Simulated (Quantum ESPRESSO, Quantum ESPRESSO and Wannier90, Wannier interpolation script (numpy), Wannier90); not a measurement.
# Spin Hall response of AlIr

How well does AlIr turn a charge current into a spin current?

Main program and level: Quantum ESPRESSO and Wannier90; PBE, plane waves, spinors with spin–orbit coupling; Wannier interpolation.

## 1. The starting structure

The structure is cubic, space group Pm-3m (No. 221). Conventional cell: a = 2.995 Å, b = 2.995 Å, c = 2.995 Å, α = 90.00°, β = 90.00°, γ = 90.00°. Al has 8 Ir at 2.59 Å nearest. Nearest to Ir lie 8 Al at 2.59 Å. Farther neighbours are not listed.

Coordinates:

```cif
data_structure
_symmetry_space_group_name_H-M 'P 1'
_symmetry_Int_Tables_number 1
_cell_length_a 2.9946
_cell_length_b 2.9946
_cell_length_c 2.9946
_cell_angle_alpha 90.000
_cell_angle_beta 90.000
_cell_angle_gamma 90.000
_cell_volume 26.85
loop_
_atom_site_label
_atom_site_type_symbol
_atom_site_fract_x
_atom_site_fract_y
_atom_site_fract_z
_atom_site_occupancy
Al1 Al 0.00000 0.00000 0.00000 1
Ir2 Ir 0.50000 0.50000 0.50000 1
```

The cell is taken from the Materials Project. The cell comes from a database of computed structures and need not be a phase that has been made.

## 2. SCF on spinors

Without spin–orbit coupling the spin Hall conductivity of a non-magnetic crystal vanishes, so the run uses two-component states. It also sets the energy scale for the windows of the Wannier step.

scf.in reads:

```
&control
  calculation = 'scf', prefix = 'w', outdir = './tmp', pseudo_dir = './pseudo'
/
&system
  ibrav = 0, nat = 2, ntyp = 2
  ecutwfc = 58
  occupations = 'smearing', smearing = 'fd', degauss = 0.003675
  nbnd = 37
  noncolin = .true., lspinorb = .true.
/
&electrons
  conv_thr = 1e-09, mixing_beta = 0.4, mixing_mode = 'plain', electron_maxstep = 100
/
CELL_PARAMETERS angstrom
 2.99455485 0.00000000 0.00000000
 0.00000000 2.99455485 0.00000000
 0.00000000 0.00000000 2.99455485
ATOMIC_SPECIES
 Al 1.0 Al.upf
 Ir 1.0 Ir.upf
ATOMIC_POSITIONS crystal
 Al 0.00000000 0.00000000 0.00000000
 Ir 0.50000000 0.50000000 0.50000000
K_POINTS automatic
 7 7 7 0 0 0
```

Launch:

```console
$ OMP_NUM_THREADS=1 mpirun -n 8 pw.x -nk 8 -in scf.in > scf.out
```

What it wrote:

```text
[excerpt: banner, timings and solver notes left out]
Program PWSCF v.7.5 starts
     bravais-lattice index     =            0
     lattice parameter (alat)  =       5.6589  a.u.
     unit-cell volume          =     181.2147 (a.u.)^3
     number of atoms/cell      =            2
     number of atomic types    =            2
     number of electrons       =        20.00
     number of Kohn-Sham states=           37
     kinetic-energy cutoff     =      58.0000  Ry
     charge density cutoff     =     232.0000  Ry
     scf convergence threshold =      1.0E-09
     mixing beta               =       0.4000
     number of iterations used =            8  plain     mixing
     Exchange-correlation= PBE
                           (   1   4   3   4   0   0   0)
     Non magnetic calculation with spin-orbit
     celldm(1)=   5.658889  celldm(2)=   0.000000  celldm(3)=   0.000000
     celldm(4)=   0.000000  celldm(5)=   0.000000  celldm(6)=   0.000000
     crystal axes: (cart. coord. in units of alat)
               a(1) = (   1.000000   0.000000   0.000000 )
               a(2) = (   0.000000   1.000000   0.000000 )
               a(3) = (   0.000000   0.000000   1.000000 )
     reciprocal axes: (cart. coord. in units 2 pi/alat)
               b(1) = (  1.000000  0.000000  0.000000 )
               b(2) = (  0.000000  1.000000  0.000000 )
               b(3) = (  0.000000  0.000000  1.000000 )
     PseudoPot. # 1 for Al read from file:
     ./pseudo/Al.upf
     Pseudo is Norm-conserving + core correction, Zval =  3.0
     Generated using ONCVPSP code by D. R. Hamann
     PseudoPot. # 2 for Ir read from file:
     ./pseudo/Ir.upf
     Pseudo is Norm-conserving + core correction, Zval = 17.0
     Generated using ONCVPSP code by D. R. Hamann
     atomic species   valence    mass     pseudopotential
     Al                3.00     1.00000     Al( 1.00)
     Ir               17.00     1.00000     Ir( 1.00)
     48 Sym. Ops., with inversion, found
   Cartesian axes
     site n.     atom                  positions (alat units)
         1        Al     tau(   1) = (   0.0000000   0.0000000   0.0000000  )
         2        Ir     tau(   2) = (   0.5000000   0.5000000   0.5000000  )
     number of k points=    20  Fermi-Dirac smearing, width (Ry)=  0.0037
                       cart. coord. in units 2pi/alat
        k(    1) = (   0.0000000   0.0000000   0.0000000), wk =   0.0029155
        k(    2) = (   0.0000000   0.0000000   0.1428571), wk =   0.0174927
[... cut ...]
    10.6937  10.6937  13.4373  13.4373  13.8723  13.8723  15.0002  15.0002
    15.9189  15.9189  16.1211  16.1211  22.8037  22.8037  22.8044  22.8044
    23.2180  23.2180  27.0651  27.0651  28.9479  28.9479  29.4417  29.4417
    35.5963  35.5964  35.7092  35.7092  36.7762
          k = 0.2857 0.2857 0.4286 (  1350 PWs)   bands (ev):
   -73.5497 -73.5497 -40.4447 -40.4447 -27.0096 -27.0096 -26.9592 -26.9592
    11.4486  11.4486  12.9736  12.9736  13.3580  13.3580  15.3195  15.3195
    16.1252  16.1252  17.6344  17.6344  20.3715  20.3715  23.1860  23.1860
    24.5932  24.5932  26.0429  26.0429  26.9526  26.9526  29.8934  29.8934
    34.5074  34.5074  36.2591  36.2591  37.9794
          k = 0.2857 0.4286 0.4286 (  1362 PWs)   bands (ev):
   -73.5480 -73.5480 -40.4516 -40.4516 -27.0270 -27.0270 -26.9772 -26.9772
    11.6232  11.6232  12.7880  12.7880  13.1568  13.1568  15.6654  15.6654
    17.6953  17.6953  18.3224  18.3224  20.4633  20.4633  21.8493  21.8493
    22.6362  22.6362  26.4813  26.4813  27.7011  27.7011  28.6497  28.6497
    31.5722  31.5722  38.0483  38.0483  40.2051
          k = 0.4286 0.4286 0.4286 (  1352 PWs)   bands (ev):
   -73.5460 -73.5460 -40.4582 -40.4582 -27.0196 -27.0196 -27.0191 -27.0191
    12.0136  12.0136  12.2813  12.2813  12.6049  12.6049  17.7144  17.7144
    18.2146  18.2146  19.2174  19.2174  20.6073  20.6073  21.4119  21.4119
    22.0888  22.0888  26.0711  26.0711  26.8539  26.8539  27.0185  27.0185
    28.5527  28.5527  41.6255  41.6311  41.6334
     the Fermi energy is    19.0747 ev
!    total energy              =    -235.48376199 Ry
     estimated scf accuracy    <          9.3E-10 Ry
     smearing contrib. (-TS)   =      -0.00022957 Ry
     internal energy E=F+TS    =    -235.48353242 Ry
     The total energy is F=E-TS. E is the sum of the following terms:
     one-electron contribution =     -72.30335148 Ry
     hartree contribution      =      46.92674320 Ry
     xc contribution           =     -46.23868164 Ry
     ewald contribution        =    -163.86824250 Ry
     convergence has been achieved in   9 iterations
     XML data file, charge density, pseudopotentials, collected wavefunctions
     Called by init_run:
     Called by electrons:
     Called by c_bands:
     Called by *egterg:
     Called by h_psi:
                                        0.00s GPU  (     140 calls)
     General routines
     Parallel routines
=------------------------------------------------------------------------------=
   JOB DONE.
=------------------------------------------------------------------------------=
=------------------------------------------------------------------------------=
   JOB DONE.
=------------------------------------------------------------------------------=
```

It took 5.2 s on 8 MPI ranks of Arm Neoverse V2, shared host.

Numbers from this step:

```yaml
fermi_energy: 19.07 eV
```

The run, held to time reversal, converged; its Fermi energy lies at 19.07 eV on this program's zero.

## 3. Reference path

A path that lies mostly off the mesh serves as the test of the interpolation.

bands.in reads:

```
&control
  calculation = 'bands', prefix = 'w', outdir = './tmp', pseudo_dir = './pseudo', verbosity = 'low'
/
&system
  ibrav = 0, nat = 2, ntyp = 2
  ecutwfc = 58
  occupations = 'smearing', smearing = 'fd', degauss = 0.003675
  nbnd = 37
  noncolin = .true., lspinorb = .true.
/
&electrons
  conv_thr = 1e-09, mixing_beta = 0.4, mixing_mode = 'plain', electron_maxstep = 100, diago_full_acc = .true.
/
CELL_PARAMETERS angstrom
 2.99455485 0.00000000 0.00000000
 0.00000000 2.99455485 0.00000000
 0.00000000 0.00000000 2.99455485
ATOMIC_SPECIES
 Al 1.0 Al.upf
 Ir 1.0 Ir.upf
ATOMIC_POSITIONS crystal
 Al 0.00000000 0.00000000 0.00000000
 Ir 0.50000000 0.50000000 0.50000000
K_POINTS crystal_b
6
 0.00000000 0.00000000 0.00000000 10
 0.00000000 0.50000000 0.00000000 10
 0.50000000 0.50000000 0.00000000 10
 0.00000000 0.00000000 0.00000000 10
 0.50000000 0.50000000 0.50000000 10
 0.00000000 0.50000000 0.00000000 10
```

Launch:

```console
$ OMP_NUM_THREADS=1 mpirun -n 8 pw.x -nk 8 -in bands.in > bands.out
```

What it wrote:

```text
[excerpt: banner, timings and solver notes left out]
[banner, memory and clock lines left out]
     bravais-lattice index     =            0
     lattice parameter (alat)  =       5.6589  a.u.
     unit-cell volume          =     181.2147 (a.u.)^3
     number of atoms/cell      =            2
     number of atomic types    =            2
     number of electrons       =        20.00
     number of Kohn-Sham states=           37
     kinetic-energy cutoff     =      58.0000  Ry
     charge density cutoff     =     232.0000  Ry
     Exchange-correlation= PBE
[...]
31.4205  31.4205  33.3474  33.3474  36.0887
          k = 0.0000 0.5000 0.0000 (  1342 PWs)   bands (ev):
   -73.5566 -73.5566 -40.4218 -40.4218 -26.9985 -26.9985 -26.8462 -26.8462
    10.3750  10.3750  11.6936  11.6936  13.8545  13.8545  15.0309  15.0309
    15.5205  15.5205  17.6111  17.6111  19.3597  19.3597  24.8683  24.8683
    27.5293  27.5293  28.4599  28.4599  30.4468  30.4468  30.5663  30.5663
    30.8075  30.8075  32.5935  32.5935  36.0612
     XML data file, pseudopotentials, collected wavefunctions
                                        0.00s GPU  (     410 calls)
                                        0.00s GPU  (     410 calls)
```

Elapsed: 12 s, on 8 MPI ranks; 98 s of CPU time.

## 4. Non-self-consistent run

This interface needs every point of a uniform mesh, without symmetry, and many empty states for the outer window.

nscf.in reads:

```
&control
  calculation = 'nscf', prefix = 'w', outdir = './tmp', pseudo_dir = './pseudo', verbosity = 'low'
/
&system
  ibrav = 0, nat = 2, ntyp = 2
  ecutwfc = 58
  occupations = 'smearing', smearing = 'fd', degauss = 0.003675
  nbnd = 62
  noncolin = .true., lspinorb = .true.
  nosym = .true., noinv = .true.
/
&electrons
  conv_thr = 1e-09, mixing_beta = 0.4, mixing_mode = 'plain', electron_maxstep = 100, diago_full_acc = .true.
/
CELL_PARAMETERS angstrom
 2.99455485 0.00000000 0.00000000
 0.00000000 2.99455485 0.00000000
 0.00000000 0.00000000 2.99455485
ATOMIC_SPECIES
 Al 1.0 Al.upf
 Ir 1.0 Ir.upf
ATOMIC_POSITIONS crystal
 Al 0.00000000 0.00000000 0.00000000
 Ir 0.50000000 0.50000000 0.50000000
K_POINTS crystal
125
 0.0000000000 0.0000000000 0.0000000000 0.00800000
 0.0000000000 0.0000000000 0.2000000000 0.00800000
 0.0000000000 0.0000000000 0.4000000000 0.00800000
 ... (the rest of the uniform mesh)
```

Launch:

```console
$ OMP_NUM_THREADS=1 mpirun -n 8 pw.x -nk 8 -in nscf.in > nscf.out
```

What it wrote:

```text
[excerpt: banner, timings and solver notes left out]
[banner, memory and clock lines left out]
     bravais-lattice index     =            0
     lattice parameter (alat)  =       5.6589  a.u.
     unit-cell volume          =     181.2147 (a.u.)^3
     number of atoms/cell      =            2
     number of atomic types    =            2
     number of electrons       =        20.00
     number of Kohn-Sham states=           62
     kinetic-energy cutoff     =      58.0000  Ry
     charge density cutoff     =     232.0000  Ry
[...]
Dense  grid:    10827 G-vectors     FFT dimensions: (  27,  27,  27)
     The potential is recalculated from file :
     ./tmp/w.save/charge-density
     Starting wfcs are   28 randomized atomic wfcs +   34 random wfcs
     Band Structure Calculation
     End of band structure calculation
     Number of k-points >= 100: set verbosity='high' to print the bands.
     the Fermi energy is    18.7780 ev
     (compare with:    19.0747 eV, computed in scf)
     XML data file, pseudopotentials, collected wavefunctions
                                        0.00s GPU  (     812 calls)
                                        0.00s GPU  (     812 calls)
```

Wall time 54 s (8 MPI ranks).

## 5. Overlaps, projections and spin matrices

Overlaps between neighbouring points give spreads and the position operator; the spin matrices serve the spin current.

pw2wan.in reads:

```
&inputpp
  outdir = './tmp', prefix = 'w', seedname = 'w'
  write_mmn = .true., write_amn = .true., write_spn = .true., spn_formatted = .true.
/
```

Launch:

```console
$ OMP_NUM_THREADS=1 mpirun -n 8 pw2wannier90.x -in pw2wan.in > pw2wannier90.out
```

What it wrote:

```text
[excerpt: banner, timings and solver notes left out]
[banner, memory and clock lines left out]
     Reading nscf_save data
     ./tmp/w.save/
     IMPORTANT: XC functional enforced from input :
     Exchange-correlation= PBE
                           (   1   4   3   4   0   0   0)
     Any further DFT definition will be discarded
     Please, verify this is what you really want
     Reading collected, re-writing distributed wavefunctions
      Spin CASE ( non-collinear )
  Wannier mode is: standalone
  -----------------
  *** Reading nnkp
  -----------------
[...]
0.000000    0.000000    0.000000  1  1  1    1.000000
[... cut ...]
  *** Compute  A projections
  Number of local k points =      125
  AMN calculated
  ---------------
  *** Compute  M
  ---------------
  Number of local k points =      125
  MMN calculated
  ------------------
  *** Compute  Spin
  ------------------
  Number of local k points =      125
  SPIN calculated
  *** Orbital terms are not computed
  *** SHC terms are not computed
  ----------------
  *** Write bands
  ----------------
  *** Plot info is not printed
  *** Parity info is not printed
  ------------
  *** Stop pp
  ------------
     Internal routines:
     Internal routines:
```

Run time: 9.9 s. Hardware: 8 MPI ranks; 79 s of CPU time.

## 6. Wannier90

The subspace is chosen for smoothness across the zone with the frozen states kept; with no localisation steps the functions are the projections of the trial orbitals on that subspace.

w.win reads:

```
num_wann = 26
num_bands = 54
exclude_bands = 1-8
dis_win_max = 54.71
dis_froz_max = 22.07
dis_num_iter = 100
dis_conv_tol = 1e-7
dis_mix_ratio = 0.8
num_iter = 0
conv_tol = 1e-6
conv_window = 4
num_print_cycles = 50
guiding_centres = true
spinors = true
spn_formatted = true
write_u_matrices = true
begin projections
f=0.000000,0.000000,0.000000:s;p
f=0.500000,0.500000,0.500000:s;p;d
end projections
begin unit_cell_cart
ang
 2.99455485 0.00000000 0.00000000
 0.00000000 2.99455485 0.00000000
 0.00000000 0.00000000 2.99455485
end unit_cell_cart
begin atoms_frac
Al 0.00000000 0.00000000 0.00000000
Ir 0.50000000 0.50000000 0.50000000
end atoms_frac
mp_grid = 5 5 5
begin kpoints
 0.0000000000 0.0000000000 0.0000000000
 0.0000000000 0.0000000000 0.2000000000
 0.0000000000 0.0000000000 0.4000000000
 ... (the rest of the uniform mesh)
end kpoints
```

Launch:

```console
$ OMP_NUM_THREADS=1 mpirun -n 8 wannier90.x w > wannier90.out
```

What it wrote:

```text
[excerpt: banners, tables of k-points and intermediate centres left out]
                                    SYSTEM
                                    ------
                              Lattice Vectors (Ang)
                    a_1     2.994555   0.000000   0.000000
                    a_2     0.000000   2.994555   0.000000
                    a_3     0.000000   0.000000   2.994555
                   Unit Cell Volume:      26.85325  (Ang^3)
                        Reciprocal-Space Vectors (Ang^-1)
                    b_1     2.098203   0.000000   0.000000
                    b_2     0.000000   2.098203   0.000000
                    b_3     0.000000   0.000000   2.098203
 *----------------------------------------------------------------------------*
 |   Site       Fractional Coordinate          Cartesian Coordinate (Ang)     |
 +----------------------------------------------------------------------------+
 | al   1   0.00000   0.00000   0.00000   |    0.00000   0.00000   0.00000    |
 | ir   1   0.50000   0.50000   0.50000   |    1.49728   1.49728   1.49728    |
 *----------------------------------------------------------------------------*
                                ------------
                                K-POINT GRID
                                ------------
             Grid size =  5 x  5 x  5      Total points =  125
 *---------------------------------- MAIN ------------------------------------*
 |  Number of Wannier Functions               :                26             |
 |  Number of Objective Wannier Functions     :                26             |
 |  Number of input Bloch states              :                54             |
[... cut ...]
 *------------------------------- WANNIERISE ---------------------------------*
[... further iterations ...]
 | Iter  Delta Spread     RMS Gradient      Spread (Ang^2)            |<-- CONV
 +--------------------------------------------------------------------+<-- CONV
 Initial State
      0     0.391E+02     0.0000000000       39.0553543001             <-- CONV
 Final State
  WF centre and spread    1  (  0.000000,  0.000000, -0.000000 )     1.48063810
  WF centre and spread    2  (  0.000000,  0.000000, -0.000000 )     1.48063810
  WF centre and spread    3  ( -0.000000, -0.000000,  0.000000 )     1.51214168
  WF centre and spread    4  (  0.000000, -0.000000,  0.000000 )     1.51214168
  WF centre and spread    5  ( -0.000000,  0.000000,  0.000000 )     1.51214150
  WF centre and spread    6  ( -0.000000, -0.000000, -0.000000 )     1.51214150
  WF centre and spread    7  (  0.000000, -0.000000, -0.000000 )     1.51214150
  WF centre and spread    8  (  0.000000, -0.000000, -0.000000 )     1.51214150
  WF centre and spread    9  (  1.497277,  1.497277,  1.497277 )     2.05021411
  WF centre and spread   10  (  1.497277,  1.497277,  1.497277 )     2.05021411
  WF centre and spread   11  (  1.497277,  1.497277,  1.497277 )     2.20695596
  WF centre and spread   12  (  1.497277,  1.497277,  1.497277 )     2.20695595
  WF centre and spread   13  (  1.497277,  1.497277,  1.497277 )     2.20699085
  WF centre and spread   14  (  1.497277,  1.497277,  1.497277 )     2.20699085
  WF centre and spread   15  (  1.497277,  1.497277,  1.497277 )     2.20699086
  WF centre and spread   16  (  1.497277,  1.497277,  1.497277 )     2.20699085
  WF centre and spread   17  (  1.497277,  1.497277,  1.497277 )     0.94207641
  WF centre and spread   18  (  1.497277,  1.497277,  1.497277 )     0.94207641
  WF centre and spread   19  (  1.497277,  1.497277,  1.497277 )     0.98510295
  WF centre and spread   20  (  1.497277,  1.497277,  1.497277 )     0.98510295
  WF centre and spread   21  (  1.497277,  1.497277,  1.497277 )     0.98510295
  WF centre and spread   22  (  1.497277,  1.497277,  1.497277 )     0.98510295
  WF centre and spread   23  (  1.497277,  1.497277,  1.497277 )     0.94207679
  WF centre and spread   24  (  1.497277,  1.497277,  1.497277 )     0.94207679
  WF centre and spread   25  (  1.497277,  1.497277,  1.497277 )     0.98510349
  WF centre and spread   26  (  1.497277,  1.497277,  1.497277 )     0.98510349
  Sum of centres and spreads ( 26.950994, 26.950994, 26.950994 )    39.05535430
         Spreads (Ang^2)       Omega I      =    22.943694612
        ================       Omega D      =     0.000857808
                               Omega OD     =    16.110801880
    Final Spread (Ang^2)       Omega Total  =    39.055354300
 Writing checkpoint file w.chk... done
 *---------------------------------------------------------------------------*
 |                               PLOTTING                                    |
 *---------------------------------------------------------------------------*
 All done: wannier90 exiting
```

Read from the output:

| Property | Result |
| --- | --- |
| gauge-invariant spread | 22.94 Å² |
| diagonal spread | 8.58e-4 Å² |
| off-diagonal spread | 16.11 Å² |
| total spread | 39.06 Å² |

(Part 1 of 2 ends here.)

[Logs and program files are shortened in this print: banners, set-up blocks, solver, clock and traceback lines can be left out without a mark of their own.]

[Logs are printed without paths, hosts, clocks, repeated set-up lines and the standing remarks that a program may print on its own settings, such as how far it seeks lower states.]

[Hosts, paths, dates, database ids (printed as entryN), source tags and the programs' standing remarks are cut or masked in the printed files.]

[Where a cell is said to come from a database of computed structures, the database is the Materials Project.]

[Lattice constants of own cells that a recipe calls measured were typed without a cited source.]
